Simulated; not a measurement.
# Si_C (+2) in a 54-atom cell of SiC (F-43m)

Aim: the structure, spin and electronic states of Si_C in SiC (F-43m) with charge +2. The model is a cell of 54 host atoms with 1 C taken out and 1 Si put in.

Method: plane-wave PAW DFT, r2SCAN; relaxation and single points of a defect supercell at fixed charge in a uniform background.

## 1. Set-up

The cell holds 54 atoms: 28 Si and 26 C. Its edges and angles: a = 9.242 Å, b = 9.242 Å, c = 9.242 Å, α = 60.0°, β = 60.0°, γ = 60.0°. It derives from SiC (space group F-43m). Nearest the centre at fractional (0.417, 0.417, 0.417): Si28 at 0.00 Å, Si29 at 1.89 Å, Si45 at 1.89 Å, Si33 at 1.89 Å, Si27 at 1.89 Å, C46 at 3.08 Å, C34 at 3.08 Å, C30 at 3.08 Å. The cell carries charge +2.

The host's dielectric constants go in as inputs: 7.01 for the electrons alone, 10.34 with the ions, computed on the host (DFPT, PBEsol, on the LDA cell), and a cell off the functional's own equilibrium shifts the ionic part.

The cell's shortest repeat is 9.2 Å.

## 2. Relaxation, r2SCAN

Each atom starts 0.05 Å or so off its site in a random direction: a symmetric start keeps its symmetry, and would miss off-centre moves and Jahn–Teller distortions. Forces are taken on a 2×2×2 shifted mesh. The cell holds 2 electrons fewer than the neutral one, with a uniform background that keeps it neutral on the whole.

Input file qp2.relax/input.yaml:

```yaml
crystal:
  lattice:
    - [0.0, 6.53484224, 6.53484224]
    - [6.53484224, 0.0, 6.53484224]
    - [6.53484224, 6.53484224, 0.0]
  atoms:
    - { symbol: Si, position: [0.0, 0.0, 0.0] }
    - { symbol: C, position: [0.08333333, 0.08333333, 0.08333333] }
    - { symbol: Si, position: [0.0, 0.0, 0.33333333] }
    - { symbol: C, position: [0.08333333, 0.08333333, 0.41666667] }
    - { symbol: Si, position: [0.0, 0.0, 0.66666667] }
    - { symbol: C, position: [0.08333333, 0.08333333, 0.75] }
    - { symbol: Si, position: [0.0, 0.33333333, 0.0] }
    - { symbol: C, position: [0.08333333, 0.41666667, 0.08333333] }
    - { symbol: Si, position: [0.0, 0.33333333, 0.33333333] }
    - { symbol: C, position: [0.08333333, 0.41666667, 0.41666667] }
    - { symbol: Si, position: [0.0, 0.33333333, 0.66666667] }
    - { symbol: C, position: [0.08333333, 0.41666667, 0.75] }
    - { symbol: Si, position: [0.0, 0.66666667, 0.0] }
    - { symbol: C, position: [0.08333333, 0.75, 0.08333333] }
    - { symbol: Si, position: [0.0, 0.66666667, 0.33333333] }
    - { symbol: C, position: [0.08333333, 0.75, 0.41666667] }
    - { symbol: Si, position: [0.0, 0.66666667, 0.66666667] }
    - { symbol: C, position: [0.08333333, 0.75, 0.75] }
    - { symbol: Si, position: [0.33333333, 0.0, 0.0] }
    - { symbol: C, position: [0.41666667, 0.08333333, 0.08333333] }
    - { symbol: Si, position: [0.33333333, 0.0, 0.33333333] }
    - { symbol: C, position: [0.41666667, 0.08333333, 0.41666667] }
    - { symbol: Si, position: [0.33333333, 0.0, 0.66666667] }
    - { symbol: C, position: [0.41666667, 0.08333333, 0.75] }
    - { symbol: Si, position: [0.33333333, 0.33333333, 0.0] }
    - { symbol: C, position: [0.41666667, 0.41666667, 0.08333333] }
    - { symbol: Si, position: [0.33333333, 0.33333333, 0.33333333] }
    - { symbol: Si, position: [0.41666667, 0.41666667, 0.41666667] }
    - { symbol: Si, position: [0.33333333, 0.33333333, 0.66666667] }
    - { symbol: C, position: [0.41666667, 0.41666667, 0.75] }
    - { symbol: Si, position: [0.33333333, 0.66666667, 0.0] }
    - { symbol: C, position: [0.41666667, 0.75, 0.08333333] }
    - { symbol: Si, position: [0.33333333, 0.66666667, 0.33333333] }
    - { symbol: C, position: [0.41666667, 0.75, 0.41666667] }
    - { symbol: Si, position: [0.33333333, 0.66666667, 0.66666667] }
    - { symbol: C, position: [0.41666667, 0.75, 0.75] }
    - { symbol: Si, position: [0.66666667, 0.0, 0.0] }
    - { symbol: C, position: [0.75, 0.08333333, 0.08333333] }
    - { symbol: Si, position: [0.66666667, 0.0, 0.33333333] }
    - { symbol: C, position: [0.75, 0.08333333, 0.41666667] }
    - { symbol: Si, position: [0.66666667, 0.0, 0.66666667] }
    - { symbol: C, position: [0.75, 0.08333333, 0.75] }
    - { symbol: Si, position: [0.66666667, 0.33333333, 0.0] }
    - { symbol: C, position: [0.75, 0.41666667, 0.08333333] }
    - { symbol: Si, position: [0.66666667, 0.33333333, 0.33333333] }
    - { symbol: C, position: [0.75, 0.41666667, 0.41666667] }
    - { symbol: Si, position: [0.66666667, 0.33333333, 0.66666667] }
    - { symbol: C, position: [0.75, 0.41666667, 0.75] }
    - { symbol: Si, position: [0.66666667, 0.66666667, 0.0] }
    - { symbol: C, position: [0.75, 0.75, 0.08333333] }
    - { symbol: Si, position: [0.66666667, 0.66666667, 0.33333333] }
    - { symbol: C, position: [0.75, 0.75, 0.41666667] }
    - { symbol: Si, position: [0.66666667, 0.66666667, 0.66666667] }
    - { symbol: C, position: [0.75, 0.75, 0.75] }
  host:
    repeats: [3, 3, 3]
    atoms:
      - { symbol: Si, position: [0.0, 0.0, 0.0] }
      - { symbol: C, position: [0.25, 0.25, 0.25] }
total_charge: 2
basis:
  ecutwfc: 500
  xc_grid: 2
hamiltonian:
  xc: r2scan
kpoints:
  mp_grid: { grid: [2, 2, 2], shift: [0.5, 0.5, 0.5] }
scf:
  occupations: { method: fixed }
  max_iter: 100
output:
  forces: true
  charged_corrections:
    epsilon: 7.01
    static_epsilon: 10.34
    defect_position: [0.416667, 0.416667, 0.416667]
relax:
  f_tol: 0.02
  max_steps: 80
  random_displacement: { amplitude: 0.05, seed: 5667 }
checkpoint:
  write: "../qp2.relax.run"
  compress: false
  write_wavefunctions: true
  write_every: 100000
```

Started as:

```sh
dft run input.yaml --threads 4 --pin off --max-ram 7536MiB --backend cpu --events-out ev --progress --plain --runs-dir out
```

Numbers of over 12 decimals in the logs are rounded to 6 here.

The program printed:

```text
[... repeated set-up lines and file paths are left out, and long positions are rounded to six places ...]
Engine: dft, aarch64-unknown-linux-gnu
Pseudopotentials: kind: paw
Pseudopotential: Si, paw, valence charge 4, recommended cutoff 500 eV (meta_gga), Si.paw
Pseudopotential: C, paw, valence charge 4, recommended cutoff 500 eV (meta_gga), C.paw
Functional definition: r2SCAN
  parameter k0 = 0.174
  parameter k1 = 0.065
  parameter a1 = 4.9479
  exchange = r2scan_x(k0 = k0, k1 = k1, a1 = a1)
  correlation = r2scan_c
Crystal: 54 atoms, lattice volume = 558.130 Å³
Basis set: ecut = 500 eV, 14163 PW (Γ), exchange–correlation on 144×144×144 points (8 copies of the dense FFT grid, shifted against one another)
Bands: 161, of which v1, the nominal top of the filled ones, is band 107 counted from 1 (106 counted from 0)
Symmetry: 1 space group operations
k-points: 4 of 8 (time reversal used)
Non-local potential: Si, projectors of the file, l = 0: 2, l = 1: 2, l = 2: 2
Non-local potential: C, projectors of the file, l = 0: 2, l = 1: 2, l = 2: 1
PAW form: soft (Blöchl's): semilocal exchange-correlation on the pseudo side does not see the compensation charge
PAW frozen core: Si, regenerated for the run's functional (the file was generated under x = pbe(κ = 0.804, μ = 0.219515), c = pbe(β = 0.066725))
PAW frozen core: C, regenerated for the run's functional (the file was generated under x = pbe(κ = 0.804, μ = 0.219515), c = pbe(β = 0.066725))
PAW one-centre angular grid: Si, 302 points (default); XC on 160 Gauss nodes
PAW one-centre angular grid: C, 302 points (default); XC on 239 of its mesh's 2573 points in the sphere
Initial density: superposition of atomic densities (neutral atoms scaled as one to the charged cell's electrons: chi_scale 0, normalization atom), corrected by the library's trained network
Initial wavefunctions: pseudopotential atomic-orbital guess
Functional: x = r2scan, c = r2scan; τ floored in thin density (d = 2e-4 eV/Å³)
SCF iter   1: F=—  HF=-24459.285698 eV  |F-HF|=—  |Δ(HF+E_count)|=         —  Δρ=8.59e-3  dr2=7.11e-1  dr2_τ=5.05e0  ethr=1.77e-3  ⟨swp⟩=5.0  Hψ=2298  notcnv=0  defer=207
preconditioner: auto → Resta (q_TF=auto, 2.325 Å⁻¹)  ε∞=4.3  [insulator: Δε(μ)=0.027 eV  Ē_g=12.662 eV  n_scr=112 (ndim 8)  ℏωp=23.0 eV  f_vac=0.000  ε∞_Penn≈4.3]
SCF iter   2: F=—  HF=-24460.239998 eV  |F-HF|=—  |Δ(HF+E_count)|=   9.54e-1  Δρ=5.10e-3  dr2=1.23e-1  dr2_τ=4.27e-3  ethr=3.32e-4  ⟨swp⟩=3.0  Hψ=1093  notcnv=0  defer=208
SCF iter   3: F=—  HF=-24460.227776 eV  |F-HF|=—  |Δ(HF+E_count)|=   1.22e-2  Δρ=1.59e-3  dr2=1.07e-2  dr2_τ=9.36e-4  ethr=5.76e-5  ⟨swp⟩=2.2  Hψ=721  notcnv=0  defer=208
SCF iter   4: F=—  HF=-24460.227452 eV  |F-HF|=—  |Δ(HF+E_count)|=   3.24e-4  Δρ=4.46e-4  dr2=1.51e-3  dr2_τ=2.48e-4  ethr=4.98e-6  ⟨swp⟩=2.0  Hψ=805  notcnv=0  defer=208
SCF iter   5: F=—  HF=-24460.227103 eV  |F-HF|=—  |Δ(HF+E_count)|=   3.48e-4  Δρ=1.17e-4  dr2=8.17e-5  dr2_τ=5.30e-6  ethr=7.05e-7  ⟨swp⟩=3.0  Hψ=1072  notcnv=0  defer=208
SCF iter   6: F=—  HF=-24460.227133 eV  |F-HF|=—  |Δ(HF+E_count)|=   2.91e-5  Δρ=4.29e-5  dr2=1.57e-5  dr2_τ=1.45e-6  ethr=4.67e-9  ⟨swp⟩=4.0  Hψ=1944  notcnv=0
SCF iter   7: F=-24460.227133 eV  HF=-24460.227134 eV  |F-HF|=9.78e-7  |Δ(HF+E_count)|=   1.02e-6  Δρ=1.49e-5  dr2=1.75e-6  dr2_τ=1.72e-7  ethr=4.67e-9  ⟨swp⟩=4.0  Hψ=1760  notcnv=0
SCF 1 converged in 7 iterations: F = -24460.227133 eV  dr2 = 1.75e-6
  greatest PAW one-centre occupation: 0.810 electrons in one spin orbital (limit 2), on the Si atom at site 27 (counted from 0), in its partial waves of l = 0
relax step   1: F+E_penalty+E_count = -24460.22713257 eV  Δ(F+E_penalty+E_count) = +0.000e0 eV  max|allowed force component| = 9.419e0 eV/Å  Δτ_max = 0.0000 Å  (7 SCF iters, dr2 threshold 1.00e-5 eV, accepted)
[... the SCF cycles and remarks between the steps are left out from here to the last step ...]
relax step   2: F+E_penalty+E_count = -24466.83662247 eV  Δ(F+E_penalty+E_count) = -6.609e0 eV  max|allowed force component| = 3.023e0 eV/Å  Δτ_max = 0.1951 Å  (6 SCF iters, dr2 threshold 1.00e-4 eV, accepted)
relax step   3: F+E_penalty+E_count = -24468.35835213 eV  Δ(F+E_penalty+E_count) = -1.522e0 eV  max|allowed force component| = 8.750e-1 eV/Å  Δτ_max = 0.1759 Å  (19 SCF iters, dr2 threshold 1.00e-4 eV, accepted)
relax step   4: F+E_penalty+E_count = -24468.31899190 eV  Δ(F+E_penalty+E_count) = +3.936e-2 eV  max|allowed force component| = 1.011e0 eV/Å  Δτ_max = 0.0857 Å  (5 SCF iters, dr2 threshold 6.42e-5 eV, rejected (line search))
relax step   5: F+E_penalty+E_count = -24468.47821360 eV  Δ(F+E_penalty+E_count) = -1.199e-1 eV  max|allowed force component| = 1.355e-1 eV/Å  Δτ_max = 0.0424 Å  (8 SCF iters, accepted)
relax step   6: F+E_penalty+E_count = -24468.48157589 eV  Δ(F+E_penalty+E_count) = -3.362e-3 eV  max|allowed force component| = 2.617e-2 eV/Å  Δτ_max = 0.0103 Å  (5 SCF iters, dr2 threshold 1.15e-6 eV, accepted)
relax step   7: F+E_penalty+E_count = -24468.48168939 eV  Δ(F+E_penalty+E_count) = -1.135e-4 eV  max|allowed force component| = 1.410e-2 eV/Å  Δτ_max = 0.0022 Å  (5 SCF iters, accepted)
relax step   8: F+E_penalty+E_count = -24468.48171963 eV  Δ(F+E_penalty+E_count) = -3.024e-5 eV  max|allowed force component| = 8.437e-3 eV/Å  Δτ_max = 0.0016 Å  (5 SCF iters, accepted)
relax step   9: F+E_penalty+E_count = -24468.48173428 eV  Δ(F+E_penalty+E_count) = -1.465e-5 eV  max|allowed force component| = 8.304e-3 eV/Å  Δτ_max = 0.0006 Å  (5 SCF iters, accepted)
relax step  10: F+E_penalty+E_count = -24468.48179864 eV  Δ(F+E_penalty+E_count) = -6.437e-5 eV  max|allowed force component| = 1.097e-2 eV/Å  Δτ_max = 0.0031 Å  (6 SCF iters, accepted)
SCF iter   1: F=—  HF=-24468.485502 eV  |F-HF|=—  |Δ(HF+E_count)|=         —  Δρ=1.71e-3  dr2=3.00e-2  dr2_τ=1.36e-3  ethr=1.86e-4  ⟨swp⟩=4.0  Hψ=852  notcnv=0  defer=208
SCF iter   2: F=—  HF=-24468.482872 eV  |F-HF|=—  |Δ(HF+E_count)|=   2.63e-3  Δρ=7.07e-4  dr2=6.99e-3  dr2_τ=8.26e-4  ethr=1.40e-5  ⟨swp⟩=2.8  Hψ=863  notcnv=0  defer=208
SCF iter   3: F=—  HF=-24468.482120 eV  |F-HF|=—  |Δ(HF+E_count)|=   7.52e-4  Δρ=2.49e-4  dr2=3.36e-4  dr2_τ=5.77e-6  ethr=3.27e-6  ⟨swp⟩=2.5  Hψ=753  notcnv=0  defer=205
SCF iter   4: F=—  HF=-24468.482056 eV  |F-HF|=—  |Δ(HF+E_count)|=   6.42e-5  Δρ=8.53e-5  dr2=9.06e-5  dr2_τ=4.53e-6  ethr=1.57e-7  ⟨swp⟩=2.0  Hψ=827  notcnv=0  defer=191
SCF iter   5: F=—  HF=-24468.481829 eV  |F-HF|=—  |Δ(HF+E_count)|=   2.26e-4  Δρ=2.76e-5  dr2=7.27e-6  dr2_τ=9.79e-8  ethr=4.23e-8  ⟨swp⟩=2.0  Hψ=656  notcnv=0  defer=191
SCF iter   6: F=—  HF=-24468.481829 eV  |F-HF|=—  |Δ(HF+E_count)|=   8.33e-7  Δρ=6.82e-6  dr2=2.21e-7  dr2_τ=1.76e-8  ethr=3.40e-9  ⟨swp⟩=2.0  Hψ=777  notcnv=0  defer=191
SCF iter   7: F=-24468.481829 eV  HF=-24468.481829 eV  |F-HF|=1.04e-8  |Δ(HF+E_count)|=   6.81e-8  Δρ=1.85e-6  dr2=2.38e-8  dr2_τ=2.42e-9  ethr=4.67e-11  ⟨swp⟩=4.0  Hψ=1924  notcnv=0
SCF 11 converged in 7 iterations: F = -24468.481829 eV  dr2 = 2.38e-8
relax step  11: F+E_penalty+E_count = -24468.48182859 eV  Δ(F+E_penalty+E_count) = -2.995e-5 eV  max|allowed force component| = 1.973e-2 eV/Å  Δτ_max = 0.0065 Å  (7 SCF iters, accepted)
NSCF: frozen V_eff on 4 k-points
the band table was solved once a step of the walk had ended and its energy, with any forces and stress, was formed, with the checks that follow a solve (3727 applications of the Hamiltonian). They found nothing against the state; [...]
iter 1 solved again at ethr=1.12e-11 eV; its pass at ethr=3.10e-3 eV (dr2=2.39e-8 eV) is discarded
SCF iter   1: F=—  HF=-24468.481829 eV  |F-HF|=—  |Δ(HF+E_count)|=         —  Δρ=1.85e-6  dr2=2.39e-8  dr2_τ=2.42e-9  ethr=1.12e-11  ⟨swp⟩=1.0  Hψ=1800  notcnv=0
SCF iter   2: F=-24468.481829 eV  HF=-24468.481829 eV  |F-HF|=5.53e-10  |Δ(HF+E_count)|=   1.10e-9  Δρ=7.54e-7  dr2=3.33e-9  dr2_τ=4.25e-10  ethr=1.11e-11  ⟨swp⟩=3.0  Hψ=1495  notcnv=0
SCF 12 converged in 2 iterations: F = -24468.481829 eV  dr2 = 3.33e-9
NSCF: frozen V_eff on 4 k-points
the band table was solved once a step of the walk had ended and its energy, with any forces and stress, was formed, with the checks that follow a solve (2346 applications of the Hamiltonian). They found nothing against the state; [...]
SCF converged after 2 iterations
Free energy (F): -24468.481829 eV
Harris-Foulkes:  -24468.481829 eV  (|F-HF|=5.53e-10)
Internal energy: -24468.481829 eV  (E = F + TS)
E sigma→0 (E₀):  -24468.481829 eV
Fermi energy:    9.989574 eV
--- Per-component energies (eV) ---
  E_band       = 707.099173
  E_kinetic    = 3607.343467
  E_local      = -2747.977939  (includes V_loc(G=0)·N_el)
  E_nonlocal   = 1362.741378
  E_hartree    = 872.786279
  E_xc         = -2725.664817
  E_vxc        = -3166.240499  (∫ρ·V_xc dr)
  E_paw        = -17166.528769  (= ΣΔE_a)
  E_vpaw       = -242.228033  (= ΣTr[D̂ρ^β])
  E_aug_tail   = 0.000223  (compensation charges beyond the density's cutoff)
  E_vtau       = 147.888015  (kinetic-family band-sum trace: ∫τ·v_τ [+ j·A + Jᵃ·Aᵃ] dr)
  E_ewald      = -7668.397411
  E_core_change = -2.784241  (= ΣΔE_core)
  E_smearing   = -0.000000  (= −TS)
  E_closure    = -0.000000  (closes the sum)
  E_deformation_potential = 36.644576  (in the stress; not in F)
  Σ components = -24468.481829   (vs F -24468.481829, Δ=0.00e0)
--- Forces (eV/Å), atoms counted from 1 ---
  atom   1  Si     0.00196731    -0.00187555     0.00487099
  atom   2  C      0.00079065     0.00140801    -0.00134742
  [... 23 atoms left out ...]
  atom  26  C     -0.00255888     0.00115704     0.00711070
  atom  27  Si     0.00706545     0.00706779    -0.01058304
  atom  28  Si     0.00556325     0.00113266    -0.00886843
  atom  29  Si    -0.01232221    -0.00334069    -0.00935869
  atom  30  C     -0.00286131    -0.00264859     0.00518569
  [... 1 atom left out ...]
  atom  32  C      0.00341023     0.00146514    -0.00603969
  atom  33  Si    -0.00631250     0.00744643     0.01970442
  atom  34  C      0.00147051    -0.00111628    -0.00221685
  [... 10 atoms left out ...]
  atom  45  Si     0.00322810    -0.00292207     0.01567765
  atom  46  C     -0.00405756     0.00202939    -0.00345032
  [... 8 atoms left out ...]
  max |Σ_I F_I| component: 4.25e-3 eV/Å
--- Charged-cell corrections in eV (Makov–Payne, q = +2.000 e, ε = 10.340) ---
  F (periodic)     = -24468.481829  (uncorrected; the corrections below are reported, never added to it)
  E_corr1          = +0.977063  (monopole, q²α_M/2εL)
  F Makov-Payne    = -24467.504766  (F + E_corr1; no measured alignment; for a localised charge, not one spread in a band: unchecked)
  no potential alignment in this run, which stands beside a crystal: run the host's input off dft write-host-input, and read the two finished runs by dft place-levels (neither reads a slab, a wire or a sheet, whose cell leaves a vacuum)
--- Band table (eV) ---
  k-point 0: bands = ["-6.5855", "-5.4994", "-4.9016", "-4.8821", [... 153 left out ...] "18.0048", "18.0191", "18.2856", "18.3597"]
  k-point 1: bands = ["-6.2270", "-5.8578", "-5.4683", "-5.1983", [... 153 left out ...] "18.1071", "18.2133", "18.2145", "18.3173"]
  [... further k-points left out ...]
--- Relaxed structure (11 steps of the walk, 10 accepted, 0 SCFs on fresh bases) ---
  F+E_penalty+E_count = -24468.48182859 eV   max|allowed force component| = 1.973e-2 eV/Å
  atoms:
    - { symbol: Si, position: [-0.001197, -0.000121, -7.898971524669305e-6] }
    - { symbol: C, position: [0.082367, 0.083494, 0.083410] }
    [... 23 atoms left out ...]
    - { symbol: C, position: [0.416585, 0.417701, 0.076833] }
    - { symbol: Si, position: [0.320338, 0.321387, 0.321731] }
    - { symbol: Si, position: [0.416057, 0.417008, 0.412762] }
    - { symbol: Si, position: [0.320931, 0.322187, 0.707222] }
    - { symbol: C, position: [0.417360, 0.418487, 0.753304] }
    [... 1 atom left out ...]
    - { symbol: C, position: [0.417068, 0.752236, 0.079243] }
    - { symbol: Si, position: [0.319000, 0.705998, 0.324159] }
    - { symbol: C, position: [0.416706, 0.754450, 0.418186] }
    [... 10 atoms left out ...]
    - { symbol: Si, position: [0.704932, 0.320159, 0.324127] }
    - { symbol: C, position: [0.753406, 0.417818, 0.418192] }
    [... 8 atoms left out ...]
```

It took 4.2 min on 4 threads of Arm Neoverse V1, shared host; peak memory 2.7 GiB; 16 min of CPU time.

Step by step:

| step | energy less that of the first step (eV) | largest force component (eV/Å) |
| --- | --- | --- |
| 1 | 0.0000 | 9.4191 |
| 2 | -6.6095 | 3.0226 |
| 3 | -8.1312 | 0.8750 |
| 4 | -8.0919 | 1.0111 |
| 5 | -8.2511 | 0.1355 |
| 6 | -8.2544 | 0.0262 |
| 7 | -8.2546 | 0.0141 |
| 8 | -8.2546 | 0.0084 |
| 9 | -8.2546 | 0.0083 |
| 10 | -8.2547 | 0.0110 |
| 11 | -8.2547 | 0.0197 |

Relaxation step 4 was tried and not accepted.

The atoms that moved most (Å, from the sites as typed, ahead of the random displacement, the mean shift of all atoms taken out):

| atom | dx | dy | dz | length |
| --- | --- | --- | --- | --- |
| Si29 | 0.187 | 0.186 | -0.152 | 0.304 |
| Si45 | -0.152 | 0.191 | 0.166 | 0.295 |
| Si33 | 0.191 | -0.152 | 0.165 | 0.295 |
| Si27 | -0.160 | -0.159 | -0.161 | 0.277 |
| C26 | -0.041 | -0.041 | 0.008 | 0.059 |
| C22 | -0.041 | 0.006 | -0.039 | 0.057 |
| C10 | 0.006 | -0.041 | -0.039 | 0.057 |
| C46 | 0.012 | 0.034 | 0.032 | 0.048 |

The largest force component ends at 0.0197 eV/Å, within the tolerance of 0.02 eV/Å. The energy fell by 8.25 eV, counted from the randomly displaced start.

Neighbours of Si28 at the end:

| atom | distance (Å) |
| --- | --- |
| Si27 | 2.131 |
| Si45 | 2.181 |
| Si33 | 2.182 |
| Si29 | 2.223 |
| C44 | 3.089 |
| C32 | 3.090 |
| C26 | 3.099 |
| C22 | 3.118 |
| C10 | 3.118 |
| C24 | 3.119 |
| C12 | 3.121 |
| C40 | 3.122 |
| C16 | 3.124 |
| C46 | 3.147 |
| C34 | 3.147 |
| C30 | 3.160 |

[end of part 1 of 2]

[Logs are printed without paths, hosts, clocks, repeated set-up lines and the standing remarks that a program may print on its own settings, such as how far it seeks lower states.]

[Hosts, paths, dates, database ids (printed as entryN), source tags and the programs' standing remarks are cut or masked in the printed files.]

[A defect's name tells the site on which it was built; relaxed atoms can leave that site.]

[For some hosts the program warned that the k-mesh of the response run may be too coarse for force constants and the static dielectric constant; such warnings are not shown here.]
